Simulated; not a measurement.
# Optical spectrum of PbI2, level by level, part 2 of 2

How far do the settings move the optical read-outs of PbI2?

DFT, PBE, plane-wave PAW, default files, scalar-relativistic, independent-particle optical response without local fields.

So far, electronic dielectric constant ε∞, mean over x, y and z (by symmetry where fewer were run): step 2 (spectrum) 7.20.

In doubt: masses and optical values from hybrid runs of this build are listed as unsure, which bears on optical spectra.

### 6. Spin-orbit coupling

Does spin-orbit coupling matter here? It needs spinor wave functions, so it costs several times more.

This step: DFT, PBE, plane-wave PAW, default files, with spin-orbit coupling, independent-particle optical response without local fields.

Input file input.yaml:

```yaml
crystal:
  lattice:
    - [4.555, 0.0, 0.0]
    - [-2.2775, 3.9447457142, 0.0]
    - [0.0, 0.0, 6.977]
  atoms:
    - { symbol: Pb, position: [0.0, 0.0, 0.0] }
    - { symbol: I, position: [0.6666666667, 0.3333333333, 0.735] }
    - { symbol: I, position: [0.3333333333, 0.6666666667, 0.265] }
kpoints:
  mp_grid: { grid: [6, 6, 4] }
scf:
  occupations: { method: fixed }
hamiltonian:
  xc: pbe
  pseudopotentials: { kind: paw_fr }
magnetization:
  noncollinear: true
  spin_orbit: true
output:
  optics:
    e_range: [0, 20]
    de: 0.05
    sigma: 0.1
    nscf_kmesh: { grid: [9, 9, 4] }
    bands: { spectra_wanted_up_to: 20 }
```

Started as:

```console
$ dft run input.yaml --threads 4 --pin off --max-ram 8192MiB --backend cpu --events-out ev --progress --plain --runs-dir out
```

Numbers of over 12 decimals in the logs are rounded to 6 here.

The program printed:

```text
[...]
Crystal: 3 atoms, lattice volume = 125.365 Å³
Basis set: ecut = 420 eV, 2453 PW (Γ)
Bands: 58, of which v1, the nominal top of the filled ones, is band 48 counted from 1 (47 counted from 0)
[...]
k-points: 24 of 144
[...]
SCF 1 converged in 12 iterations: F = -26978.756608 eV  dr2 = 1.75e-12
[...]
SCF converged after 12 iterations
Magnetization: |M| = 0.0000 μB,  M = (+0.0000, +0.0000, +0.0000) μB
[...]
Free energy (F): -26978.756608 eV
[...]
Fermi energy:    5.310808 eV
[...]
(head of the table of spectra)
# eps_inf(xx yy zz) = 8.398393 8.398393 7.554952
# eps_inf_bands = all
# eps_inf_summed_bands(xx yy zz) = 8.348253 8.348253 7.504068
# eps_inf_completed(xx yy zz) = 8.398393 8.398393 7.554952
# k_sum = mesh_cells
# eps2_relative_error = 0.0006
# eps_inf_relative_error = 0.0037
# f_sum_n_eff(xx yy zz) = 37.599992 37.599992 37.463265 of n_electrons = 48.000000
# f_sum_n_eff_momentum_only(xx yy zz) = 19.936251 19.936251 19.923240
# n_bands = 159
# n_bands_set_by = photon_energy
# valid_up_to_ev = 27.984749
# evaluated_top_ev = 75.350000
# all_electron_strengths = true
# band_completion = completed
# lanczos_steps = 7
# wanted_up_to_ev = 20.000000
# change_inside_cells = 0.0004 (estimated)
```

It took 13 min on 4 threads of Intel Xeon Platinum 8488C (Sapphire Rapids), shared host; peak memory 4 GiB; 36 min of CPU time.

Read-outs, printed or worked out from the files:

```
electronic dielectric constant ε∞, mean over x, y and z (by symmetry where fewer were run)                                                          : 8.117
absorption onset, first axis (α over 10⁴ cm⁻¹, or the direct gap if that lies higher)                                                               : 1.483 eV
main peak of Im epsilon, first axis                                                                                                                 : 2.898 eV
photocurrent from vertical transitions in a film 500 nm thick on a perfect mirror (two passes), AM1.5G, no front reflection, all carriers collected : 29.44 mA/cm²
least direct gap on the mesh                                                                                                                        : 1.431 eV
bands summed                                                                                                                                        : 159
spectra valid up to                                                                                                                                 : 27.98 eV
electrons in the f-sum                                                                                                                              : 37.60
```

The Im ε, E ∥ x or y has structure finer than the step of the table below, so its rows give means over 0.5 eV, whole bins alone (the curve runs from 0 to 20 eV). Peaks (eV: height): base run 4.15: 19.2, 7.65: 6.28; spin-orbit coupling 2.90: 12.1, 7.30: 5.16.

The runs together, line E ∥ x or y. Table of Im ε, E ∥ x or y by photon energy; means over each step:

```csv
photon energy (eV),base run,spin-orbit coupling
1.0,0,8.8e-5
1.5,0,0.568
2.0,3.0e-4,3.66
2.5,0.174,7.12
3.0,3.09,11.1
3.5,15.8,9.87
4.0,18.4,9.69
4.5,13.2,8.90
5.0,6.21,6.44
5.5,3.13,4.13
6.0,1.96,2.92
6.5,1.87,2.88
7.0,1.86,3.08
7.5,5.25,4.13
8.0,3.93,3.60
8.5,2.98,3.42
9.0,2.75,2.65
9.5,2.33,2.43
10.0,2.37,2.43
10.5,2.37,2.14
11.0,2.30,2.16
11.5,1.78,1.76
12.0,1.21,1.26
12.5,0.809,0.880
13.0,0.646,0.712
13.5,0.577,0.614
14.0,0.540,0.647
14.5,0.530,0.578
15.0,0.597,0.549
15.5,0.735,0.628
16.0,0.492,0.578
16.5,0.409,0.420
17.0,0.331,0.356
17.5,0.297,0.337
18.0,0.258,0.317
18.5,0.257,0.460
19.0,0.368,0.614
19.5,0.654,0.463
```

ε∞ goes from 7.20 to 8.12, the least direct gap goes from 2.22 to 1.43 eV, the onset goes from 2.63 to 1.48 eV and the main peak, at 4.16 eV before, now lies at 2.90 eV, at 14 times the base run's time.

### 7. The ladder

Times are for 4 threads of Intel Xeon Platinum 8488C (Sapphire Rapids), shared host. The series side by side:

```csv
no.,run,"electronic dielectric constant ε∞, mean over x, y and z (by symmetry where fewer were run)",least direct gap on the mesh (eV),time,memory (GiB)
1,spectrum,7.197,2.216,54 s,1.7
2,"base functional on a coarse mesh, 6×6×4 (k not converged)",7.025,2.216,2.1 s,0.43
3,hybrid HSE06 (k not converged),5.674,2.918,12 min,1.9
4,functional LDA,7.628,2.036,53 s,1.8
5,spin-orbit coupling,8.117,1.431,13 min,4.0
```

### 8. Outcome

```
electronic dielectric constant ε∞, mean over x, y and z (by symmetry where fewer were run) (independent particles)                                  : 7.20
absorption onset, first axis (α over 10⁴ cm⁻¹, or the direct gap if that lies higher)                                                               : 2.63 eV
main peak of Im epsilon, first axis                                                                                                                 : 4.16 eV
centre of weight of the strongest loss peak in the window, first axis                                                                               : 15.4 eV
photocurrent from vertical transitions in a film 500 nm thick on a perfect mirror (two passes), AM1.5G, no front reflection, all carriers collected : 5.54 mA/cm²
```

In words: ε∞ moves most in “hybrid HSE06, against base functional on a coarse mesh, 6×6×4” (-19 %), “spin-orbit coupling” (+13 %) and “functional LDA” (+6 %). The absorption coefficient passes 10⁴ cm⁻¹ only at 2.63 eV, 0.41 eV above the least direct gap: the lowest transitions are weak or forbidden for this polarisation, or few states take part. Across the runs of step 7 the electronic dielectric constant ε∞, mean over x, y and z (by symmetry where fewer were run) runs from 5.67 (hybrid HSE06 (k not converged)) to 8.12 (spin-orbit coupling), while the wall time spans a factor of 367. Excitons and phonon-assisted transitions are missing, and so are local fields; PBE gaps are as a rule too small, which pulls the onset down and ε∞ up, while the missing spin-orbit coupling works the other way with such heavy atoms. In the base run ε includes the program's bounded estimate of what the bands above those summed add. Spin-orbit coupling is left out of the base run although heavy atoms are present.

[Logs are printed without paths, hosts, clocks, repeated set-up lines and the standing remarks that a program may print on its own settings, such as how far it seeks lower states.]

[Hosts, paths, dates, database ids (printed as entryN), source tags and the programs' standing remarks are cut or masked in the printed files.]
